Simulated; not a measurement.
# Lattice dynamics of NbB2 (P6/mmm)

How does NbB2 (P6/mmm) vibrate, and is this structure a minimum?

Method: DFT PBEsol, scalar-relativistic, plane waves, PAW.

Report form: the programs' logs are mostly left out.

The database entry behind the starting cell differs from later determinations by our own check (an axis about 1.2 % long against later determinations), so it need not match the best structure at ambient conditions.

**1. The structure**

Symmetry: P6/mmm, No. 191, hexagonal system. The conventional cell has a = 3.086 Å, b = 3.086 Å, c = 3.306 Å, α = 90.00°, β = 90.00°, γ = 120.00°. Nearest to Nb lie 12 B at 2.43 Å. B has 3 B at 1.78 Å and 6 Nb at 2.43 Å nearest. Farther neighbours are not listed.

**2. Bringing the structure to rest**

The cell and atoms are relaxed, since residual forces and stress would shift the frequencies.

Contents of input.yaml:

```yaml
crystal:
  lattice:
    - [3.086, 0.0, 0.0]
    - [-1.543, 2.6725543961, 0.0]
    - [0.0, 0.0, 3.306]
  atoms:
    - { symbol: Nb, position: [0.0, 0.0, 0.0] }
    - { symbol: B, position: [0.3333333333, 0.6666666667, 0.5] }
    - { symbol: B, position: [0.6666666667, 0.3333333333, 0.5] }
kpoints:
  mp_grid: { grid: [18, 18, 16] }
hamiltonian:
  xc: pbesol
scf:
  occupations: { method: gaussian, width: 0.1 }
output:
  forces: true
  stress: true
  eigenvalues: true
  write_density: true
  write_potential: true
  elf: true
  volumetric_format: npy
relax:
  adjacent_minimum: "off"
  f_tol: 0.005
  max_steps: 80
  cell: { stress_tol: 0.05 }
```

Started as:

```console
> dft run input.yaml --threads 4 --pin off --max-ram 14336MiB --backend cpu --events-out ev --progress --plain --runs-dir out
```

It took 7 s on 4 threads of Arm Neoverse V2, shared host; peak memory 0.43 GiB.

Step by step:

```csv
step,energy less that of the first step (eV),largest force component (eV/Å),pressure (GPa),volume (Å³)
1,0.0000,0.0000,0.46,27.27
2,-0.0012,0.0000,0.38,27.26
3,-0.0012,0.0000,0.01,27.29
4*,-0.0012,0.0000,0.01,27.29
```

Relaxation steps marked * repeat the geometry before them on a plane-wave basis chosen anew for their cell, so energy and pressure can jump there.

The run keeps the 24 symmetry operations that it works with, so distortions that break them were not tested.

```csv
"conventional cell, symmetrised",before,after,change
a (Å),3.086,3.095,+0.3 %
b (Å),3.086,3.095,+0.3 %
c (Å),3.306,3.289,-0.5 %
volume (Å³/atom),9.09,9.10,+0.1 %
```

Final coordinates:

```xyz
3
Lattice="3.0955 0.0000 0.0000 -1.5477 2.6807 0.0000 0.0000 0.0000 3.2891" Properties=species:S:1:pos:R:3 pbc="T T T"
Nb    0.0000    0.0000    0.0000
B     0.0000    1.7872    1.6445
B     1.5477    0.8936    1.6445
```

This step gave:

* pressure: 0.007690 GPa
* volume per atom: 9.098 Å³
* gap on the k-mesh: 0 eV

ELF in the ab plane at fractional z = 0.500, with atoms of B within 0.2 Å of it. It is the smooth field of the valence electrons, not physical close to the nuclei.

Ten even steps from '0' (0.00) to '9' (0.84):
```
2235689999865322
2346777777764322
4566643346665433
5676300036765545
7874000047876666
9973000379987678
9973003799976679
9974347999743479
9976679997300379
9876789973000379
7666678740000478
5545567630003676
4334566643346665
2223467777777643
2223568999986532
2224579999975422
```
Columns run along a (3.1 Å), rows up along b (3.1 Å). Atoms in or near the plane, at fractional coordinates: B at (0.33, 0.67), B at (0.67, 0.33).

Electrostatic potential energy in the ab plane at fractional z = 0.500, with atoms of B within 0.2 Å of it. With pseudopotentials it is smooth inside the atoms' cores, unlike the true potential.

Ten even steps from '0' (-44 eV) to '9' (17 eV):
```
9999998888999999
9999976567999999
9998642246899999
9996300036899999
9974000047999999
9862000268998899
8852002588876678
8864346888643468
8876678885200258
9998899862000268
9999999740000479
9999998630003699
9999998642246899
9999999765679999
9999999888899999
9999999888999999
```
Columns run along a (3.1 Å; values clipped at the 3rd and 97th percentile), rows up along b (3.1 Å). Atoms in or near the plane, at fractional coordinates: B at (0.33, 0.67), B at (0.67, 0.33).

Valence density in the ab plane at fractional z = 0.500, with atoms of B within 0.2 Å of it. It is the smooth field of the valence electrons, not physical close to the nuclei.

Ten even steps from '0' (0.20 e/Å³) to '9' (0.81 e/Å³):
```
0012357997532100
0113579997531100
1235788887532111
2357864687532212
4578622687543333
6798424897655555
8998668998777777
8998889989988899
8777777899866899
6555556798424897
4333345786226875
2212235786468753
1111235788887532
0001135799975311
0001235799753210
0001246888642100
```
Columns run along a (3.1 Å), rows up along b (3.1 Å). Atoms in or near the plane, at fractional coordinates: B at (0.33, 0.67), B at (0.67, 0.33).

In this step the volume went from 9.09 to 9.10 Å³/atom.

**3. Relaxing to small forces for the phonons**

Phonons need a cell at rest on their own settings, so the relaxation is repeated with tight tolerances on forces and stress on the k mesh and occupations of the first response run.

input.yaml, the sections that differ from step 2:

```yaml
crystal:
  lattice:
    - [3.0954619741, 0.0, 0.0]
    - [-1.5477309871, 2.680748706, 0.0]
    - [0.0, 0.0, 3.28908706]
  atoms:
    - { symbol: Nb, position: [0.0, 0.0, 0.0] }
    - { symbol: B, position: [0.3333333333, 0.6666666667, 0.5] }
    - { symbol: B, position: [0.6666666667, 0.3333333333, 0.5] }
scf:
  occupations: { method: methfessel_paxton, width: 0.2 }
relax:
  adjacent_minimum: "off"
  f_tol: 0.001
  max_steps: 60
  cell: { stress_tol: 0.01 }
# kpoints, hamiltonian, output: as in step 2
```

Wall time 6.2 s (4 threads); peak memory 0.43 GiB; 23 s of CPU time.

Little changed from the start: no atom moved by 0.005 Å and no cell edge by 0.1 %.

Numbers from this step:

- pressure: 0.002415 GPa
- volume per atom: 9.097 Å³

Valence density in the ab plane at fractional z = 0.500, with atoms of B within 0.2 Å of it. It is the smooth field of the valence electrons, not physical close to the nuclei.

Ten even steps from '0' (0.20 e/Å³) to '9' (0.81 e/Å³):
```
0012357997532100
0113579997531100
1235788887532111
2357864687532212
4578622687543333
6798424897655555
8998668998777777
8998889989988899
8777777899866899
6555556798424897
4333345786226875
2212235786468753
1111235788887532
0001135799975311
0001235799753210
0001246888642100
```
Columns run along a (3.1 Å), rows up along b (3.1 Å). Atoms in or near the plane, at fractional coordinates: B at (0.33, 0.67), B at (0.67, 0.33).

Electrostatic potential energy in the ab plane at fractional z = 0.500, with atoms of B within 0.2 Å of it. With pseudopotentials it is smooth inside the atoms' cores, unlike the true potential.

Ten even steps from '_' (-44 eV) to '@' (17 eV):
```
@@@@@@@@@@@@%%%%%%%%@@@@@@@@@@@@
@@@@@@@@@@##**++**##@@@@@@@@@@@@
@@@@@@%%**==::::==**%%@@@@@@@@@@
@@@@@@**--______--**%%@@@@@@@@@@
@@@@##==________==##@@@@@@@@@@@@
@@%%**::______::**%%@@@@%%%%@@@@
%%%%++::____::++%%%%%%##****##%%
%%%%**==--==**%%%%%%**==--==**%%
%%%%##****##%%%%%%++::____::++%%
@@@@@@%%%%@@@@%%**::______::**%%
@@@@@@@@@@@@@@##==________==##@@
@@@@@@@@@@@@%%**--______--**@@@@
@@@@@@@@@@@@%%**==::::==**%%@@@@
@@@@@@@@@@@@@@##**++**##@@@@@@@@
@@@@@@@@@@@@@@%%%%%%%%@@@@@@@@@@
@@@@@@@@@@@@@@%%%%%%@@@@@@@@@@@@
```
Columns run along a (3.1 Å; values clipped at the 3rd and 97th percentile), rows up along b (3.1 Å). Atoms in or near the plane, at fractional coordinates: B at (0.33, 0.67), B at (0.67, 0.33).

ELF in the ab plane at fractional z = 0.500, with atoms of B within 0.2 Å of it. It is the smooth field of the valence electrons, not physical close to the nuclei.

Ten even steps from '0' (0.00) to '9' (0.84):
```
2235689999865322
2346777777764322
4566643346665433
5676300036765545
7874000047876666
9973000379987678
9973003799976679
9974347999743479
9976679997300379
9876789973000379
7666678740000478
5545567630003676
4334566643346665
2223467777777643
2223568999986532
2224579999975422
```
Columns run along a (3.1 Å), rows up along b (3.1 Å). Atoms in or near the plane, at fractional coordinates: B at (0.33, 0.67), B at (0.67, 0.33).

The forces vanish by symmetry and the pressure is 0.002 GPa, within the tolerances set. The cell now holds 9.10 Å³/atom.

**4. Linear response at the zone centre**

The zone centre comes first: it holds the modes that light can see, as far as symmetry allows. No field response is asked, since the mesh shows no gap.

input.yaml, the sections that differ from step 3:

```yaml
crystal:
  lattice:
    - [3.0958103304, 0.0, 0.0]
    - [-1.5479051652, 2.6810503914, 0.0]
    - [0.0, 0.0, 3.288097148]
  atoms:
    - { symbol: Nb, position: [0.0, 0.0, 0.0] }
    - { symbol: B, position: [0.3333333333, 0.6666666667, 0.5] }
    - { symbol: B, position: [0.6666666667, 0.3333333333, 0.5] }
output:
  eigenvalues: true
phonons:
  method: dfpt
# kpoints, hamiltonian, scf: as in step 3
# relax: removed
```

Elapsed: 27 s, on 4 threads; peak memory 1.2 GiB; 98 s of CPU time.

This step gave:

```
sum-rule residual before enforcement                    : 2.97e-5 eV/Å²
point group                                             : 6/mmm
highest optical mode at the zone centre (no LO-TO term) : 808.1 cm⁻¹
lowest optical zone-centre mode                         : 431.8 cm⁻¹
```

Patterns of degenerate modes are one choice out of their space. Modes at Γ, with each element's share of the kinetic energy:

```csv
mode,frequency (cm⁻¹),symmetry,Nb %,B %
1,0.0,acoustic,81,19
2,0.0,acoustic,81,19
3,0.0,acoustic,81,19
4,431.8,E1u,19,81
5,431.8,E1u,19,81
6,488.1,A2u,19,81
7,552.0,B1g,0,100
8,808.1,E2g,0,100
9,808.1,E2g,0,100
```

Displacements in mode 5 (431.8 cm⁻¹), the largest set to 1:
```
Nb1  0.00 -0.23  0.00
B2   0.00  1.00  0.00
B3   0.00  1.00  0.00
```

Displacements in mode 7 (552.0 cm⁻¹), the largest set to 1:
```
Nb1  0.00  0.00  0.00
B2   0.00  0.00  1.00
B3   0.00  0.00 -1.00
```

Before it was imposed, the acoustic sum rule was missed by 3.0e-5 eV/Å². Small misses are needed for a sound result but don't prove that mesh and cutoff are converged. The lowest optical mode is real, 432 cm⁻¹.

**5. Response at finite wavevector**

Stability and thermal properties need the whole zone. Linear response on a 3×3×4 q mesh gives force constants as far as a supercell of that size would.

Changes to input.yaml since step 4:

```diff
@@ -19 +19,9 @@
   method: dfpt
+  qmesh: [3, 3, 4]
+  temperatures: { t_max: 1000, t_step: 50 }
+  qpath:
+    path:
+      - [[0.0, 0.0, 0.0], [0.5, 0.0, 0.0], [0.33333333, 0.33333333, 0.0], [0.0, 0.0, 0.0], [0.0, 0.0, 0.5], [0.5, 0.0, 0.5], [0.33333333, 0.33333333, 0.5], [0.0, 0.0, 0.5]]
+      - [[0.5, 0.0, 0.5], [0.5, 0.0, 0.0]]
+      - [[0.33333333, 0.33333333, 0.5], [0.33333333, 0.33333333, 0.0]]
+    npoints: 10
```

It took 6.5 min on 4 threads; peak memory 2.7 GiB; 25 min of CPU time.

This step gave:

- sum-rule residual before enforcement: 2.86e-5 eV/Å²
- lowest frequency on the path: 0 cm⁻¹
- highest frequency on the path or at a solved wavevector: 823.6 cm⁻¹
- mean frequency: 479 cm⁻¹
- Debye temperature (second moment): 981 K
- logarithmic mean frequency: 415.9 cm⁻¹
- lowest mode on the q mesh (acoustic modes at Γ apart): 124.9 cm⁻¹
- zero-point energy per atom: 89.08 meV
- heat capacity at 300 K: 16.17 J/(mol atoms K)
- vibrational entropy at 300 K: 13.10 J/(mol atoms K)
- edges of the widest gap between branches, on path and mesh: 252.4, 423.4 cm⁻¹

Frequencies (cm⁻¹) solved at each irreducible wavevector; negative means imaginary. Frequencies by wavevector, by row:

```csv
q in reciprocal lattice units,star,mode 1,mode 2,mode 3,mode 4,mode 5,mode 6,mode 7,mode 8,mode 9
0 0 0,1,0,0,0,431.8,431.8,488.1,552,808.1,808.1
0 0 0.25,2,124.9,124.9,164.9,423.4,423.4,519.1,536.9,788.6,788.6
0 0 -0.5,1,170.3,170.3,217.2,429.2,429.2,562.8,564.1,788.1,788.1
0 0.3333 0,6,172.4,186.4,236.8,488.9,493.1,521.7,618.1,773.1,787.9
0 0.3333 0.25,12,189.9,194.9,238.8,480.8,514.7,543.4,615.4,770.8,784.4
0 0.3333 -0.5,6,172.5,186.7,222.2,477.8,524.9,573.1,601.1,782.5,790.4
0.3333 0.3333 0,2,204.8,231.5,231.5,485.4,485.4,575.4,702.9,702.9,823.6
0.3333 0.3333 0.25,4,212.8,230,230,534.6,534.6,587.4,689.8,689.8,798.1
0.3333 0.3333 -0.5,2,167.1,234.9,234.9,573.1,573.1,603.5,664.1,664.1,772.5
```

Interpolated from a 3×3×4 q mesh. The phonon branches at the labelled points (cm⁻¹):

```csv
point,branch 1,branch 2,branch 3,branch 4,branch 5,branch 6,branch 7,branch 8,branch 9
Γ,0,0,0,432,432,488,552,808,808
halfway,148,157,212,469,491,531,549,785,798
M,190,207,252,476,520,522,706,759,761
halfway,197,215,246,478,506,546,700,726,802
K,205,232,232,485,485,575,703,703,824
halfway,162,175,223,485,493,522,577,786,790
Γ,0,0,0,432,432,488,552,808,808
halfway,125,125,165,423,423,519,537,789,789
A,170,170,217,429,429,563,564,788,788
halfway,180,183,204,464,536,540,563,788,802
L,163,194,241,490,518,589,716,720,774
halfway,165,211,242,533,541,586,696,699,774
H,167,235,235,573,573,604,664,664,772
halfway,178,189,210,489,544,550,557,787,796
A,170,170,217,429,429,563,564,788,788
jump to L,163,194,241,490,518,589,716,720,774
halfway,209,211,246,503,523,546,713,738,762
M,190,207,252,476,520,522,706,759,761
jump to H,167,235,235,573,573,604,664,664,772
halfway,213,230,230,535,535,587,690,690,798
K,205,232,232,485,485,575,703,703,824
```

The phonon density of states has structure finer than the step of the table below, so its rows give means over 25 cm⁻¹, whole bins alone (the curve runs from 5 to 825 cm⁻¹). Peaks (cm⁻¹: height): 205.0: 0.0467, 235.0: 0.0360, 525.0: 0.0401, 785.0: 0.0572.

Tetrahedra on a 24×24×20 mesh, mean over bins of 10 cm-1. Interpolated from a 3×3×4 q mesh. Table of phonon density of states by wavenumber; means over each step:

wavenumber (cm⁻¹), phonon density of states (1/cm⁻¹/cell) and a bar:
```
       25     0.0001 
       50     0.0003 
       75     0.0008 #
      100     0.0017 #
      125     0.0034 ###
      150     0.0078 ######
      175     0.0258 #####################
      200     0.0374 ##############################
      225     0.0277 ######################
      250     0.0149 ############
      275     0.0000 
      300     0.0000 
      325     0.0000 
      350     0.0000 
      375     0.0000 
      400     0.0000 
      425     0.0030 ##
      450     0.0079 ######
      475     0.0135 ###########
      500     0.0299 ########################
      525     0.0342 ###########################
      550     0.0292 #######################
      575     0.0153 ############
      600     0.0047 ####
      625     0.0044 ###
      650     0.0055 ####
      675     0.0072 ######
      700     0.0073 ######
      725     0.0063 #####
      750     0.0097 ########
      775     0.0352 ############################
      800     0.0256 #####################
```

The partial phonon density of states has structure finer than the step of the table below, so its rows give means over 20 cm⁻¹, whole bins alone (the curve runs from -10 to 858 cm⁻¹). Peaks (cm⁻¹: height): B 519.7: 0.0347, 787.3: 0.0502; Nb 203.0: 0.0406, 235.7: 0.0323.

Phonopy on the run's constants, 21x21x17 mesh, Gaussian sigma 6.2 cm-1. Interpolated from a 3×3×4 q mesh. The partial phonon density of states by wavenumber; means over each step; values in 1/cm⁻¹/cell:

```csv
wavenumber (cm⁻¹),B,Nb
0,0,1.5e-5
20,5.4e-6,2.8e-5
40,4.2e-5,1.9e-4
60,9.1e-5,4.5e-4
80,1.4e-4,7.8e-4
100,2.4e-4,0.00149
120,3.3e-4,0.00257
140,4.6e-4,0.00471
160,6.5e-4,0.0126
180,8.3e-4,0.0281
200,5.9e-4,0.0372
220,3.7e-4,0.0278
240,5.0e-4,0.0265
260,4.7e-5,0.00334
280,0,3.0e-6
300,0,0
320,0,0
340,0,0
360,0,0
380,0,0
400,6.3e-6,0
420,0.00158,1.3e-4
440,0.00636,5.0e-4
460,0.00816,4.3e-4
480,0.0164,5.9e-4
500,0.0290,9.0e-4
520,0.0333,7.5e-4
540,0.0323,4.1e-4
560,0.0236,1.5e-4
580,0.0127,6.0e-5
600,0.00457,3.0e-5
620,0.00413,2.5e-5
640,0.00493,2.0e-5
660,0.00605,2.0e-5
680,0.00746,2.5e-5
700,0.00747,2.9e-5
720,0.00598,2.8e-5
740,0.00779,3.0e-5
760,0.0146,4.8e-5
780,0.0421,8.8e-5
800,0.0253,2.8e-5
820,0.00203,1.2e-6
840,3.7e-5,0
```

Harmonic thermodynamic functions per atom, from the density of states. Interpolated from a 3×3×4 q mesh. Thermodynamic functions, by row:

```csv
T (K),F_vib (meV/atom),S (J/mol-atom/K),C_V (J/mol-atom/K)
0,89.08,0,0
50,89.05,0.292,1.077
100,88.47,2.17,4.747
200,83.52,7.521,11.3
300,72.81,13.1,16.17
400,56.54,18.19,19.12
500,35.31,22.66,20.89
600,9.75,26.58,21.98
700,-19.62,30.02,22.7
800,-52.35,33.09,23.19
900,-88.1,35.84,23.54
1000,-126.6,38.34,23.8
```

Harmonic mean-square displacement, third of the trace. Interpolated from a 3×3×4 q mesh. Mean square displacements, by row:

```csv
T (K),Nb1 U_eq (Å²),B2 U_eq (Å²),B3 U_eq (Å²)
0,9.30e-4,0.00272,0.00272
100,0.00111,0.00279,0.00279
300,0.00232,0.00345,0.00345
600,0.00443,0.00531,0.00531
```

Symmetry leaves 9 wavevectors to solve. The lowest mode among them, the acoustic zeros apart, lies at q = (0, 0, 0.25) and is real, 125 cm⁻¹.

**6. What came out**

```
space group after relaxation (within 0.01 Å)            : P6/mmm
volume per atom                                         : 9.10 Å³
electronic character                                    : no gap on this mesh
highest optical mode at the zone centre (no LO-TO term) : 808 cm⁻¹
lowest optical zone-centre mode                         : 432 cm⁻¹
lowest mode on the q mesh (acoustic modes at Γ apart)   : 125 cm⁻¹
highest frequency on the path or at a solved wavevector : 824 cm⁻¹
zero-point energy per atom                              : 89.1 meV
heat capacity at 300 K                                  : 16.2 J/(mol atoms K)
vibrational entropy at 300 K                            : 13.1 J/(mol atoms K)
Debye temperature (second moment)                       : 981 K
imaginary modes on the 3×3×4 q mesh                     : none
```

**Reading.** The structure is a minimum as far as tested: no mode is imaginary at the 9 irreducible wavevectors of the 3×3×4 mesh, and the softest away from the acoustic zeros lies at 125 cm⁻¹. The optical modes at Γ span 432 to 808 cm⁻¹. The highest mode in this list at Γ, 808.1 cm⁻¹, is mostly motion of B (100 % of the kinetic energy). On the path and the mesh, the widest gap between branches runs from 252 to 423 cm⁻¹. With no gap, or one that is small against the smearing, the frequencies hang on the k mesh and the smearing, most of all near Kohn anomalies. The phonon runs are without spin polarisation, although the cell has an odd electron count. These are harmonic frequencies at zero temperature: anharmonic shifts, linewidths and thermal expansion are left out.

[Logs are printed without paths, hosts, clocks, repeated set-up lines and the standing remarks that a program may print on its own settings, such as how far it seeks lower states.]

[Hosts, paths, dates, database ids (printed as entryN), source tags and the programs' standing remarks are cut or masked in the printed files.]
